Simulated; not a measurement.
Consider NbS2Cl2 (layers cut from the bulk crystal).

The cell holds 10 atoms: 4 S, 4 Cl and 2 Nb. Cell: a = 6.356 Å, b = 6.238 Å, c = 31.300 Å, α = 90.0°, β = 90.0°, γ = 119.4°. It derives from NbS2Cl2. Vacuum lies along c.

```xyz
10
Lattice="6.3564 0.0184 0.0000 -3.0769 5.4266 0.0000 0.0000 0.0000 31.3000" Properties=species:S:1:pos:R:3
S     5.8914    0.8386   13.6155
Cl    2.5666    0.1175   14.2016
Cl    1.8609    3.3029   14.2016
S     5.0742    2.2797   14.7764
Nb    1.6490    5.4086   15.6500
Nb    0.8684    1.3804   15.6500
S     3.7996    4.5278   16.5236
Cl    0.6566    3.4861   17.0984
Cl    3.0277    1.2449   17.0984
S     6.0593    0.5423   17.6845
```

The structure was relaxed with PBE-D3(BJ). The runs that relaxed it are not among those shown.

Gaps computed with an electronic-structure code without a self-energy: PBE 1.64 eV and HSE06 2.67 eV.

Q: Estimate the G0W0@PBE gap with 3×3×1 mesh, 868 empty bands, screening to 50 eV, PAW set soft_1 files.

About 3.27 eV: on its mesh the run moves the gap from 1.70 eV by +1.63 eV, and the mesh misses the edges by 0.06 eV. Among the scalar-relativistic levels given, HSE06 is nearest (−0.60 eV). Bands and cutoff are finite, so the gap is not at the basis limit. The miss can reach some tenths of an eV and take either sign; the mesh is an error of its own. The mesh in the plane is coarse for a sheet; gap and any exciton binding can still move on denser ones. The many-body steps are scalar-relativistic: spin-orbit coupling is not in them.

Run times and hardware (NbS2Cl2, 10 atoms, k-mesh 3×3×1, cutoff 420 eV), all on 4 threads of Arm Neoverse V1, shared host:

| run | level | empty bands | screening cutoff | frequencies | wall time |
| --- | --- | --- | --- | --- | --- |
| SCF and bands | PBE | – | – | – | 18 s |
| G0W0 | PBE | 868 | 50 eV | contour deformation | 9.1 min |
| SCF and bands | HSE06 | – | – | – | 8.2 min |

[Paths, hosts, dates, memory and timing lines, banners, echoed tables and standing remarks are left out of the program output.]

[Logs are printed without paths, hosts, clocks, repeated set-up lines and the standing remarks that a program may print on its own settings, such as how far it seeks lower states.]

[Runs of the session that timed out or met a known fault of the program may be left out.]

[Cells called generated may have been cut or substituted from an entry of the Crystallography Open Database or the Materials Project.]

[Hosts, paths, dates, database ids (printed as entryN), source tags and the programs' standing remarks are cut or masked in the printed files.]
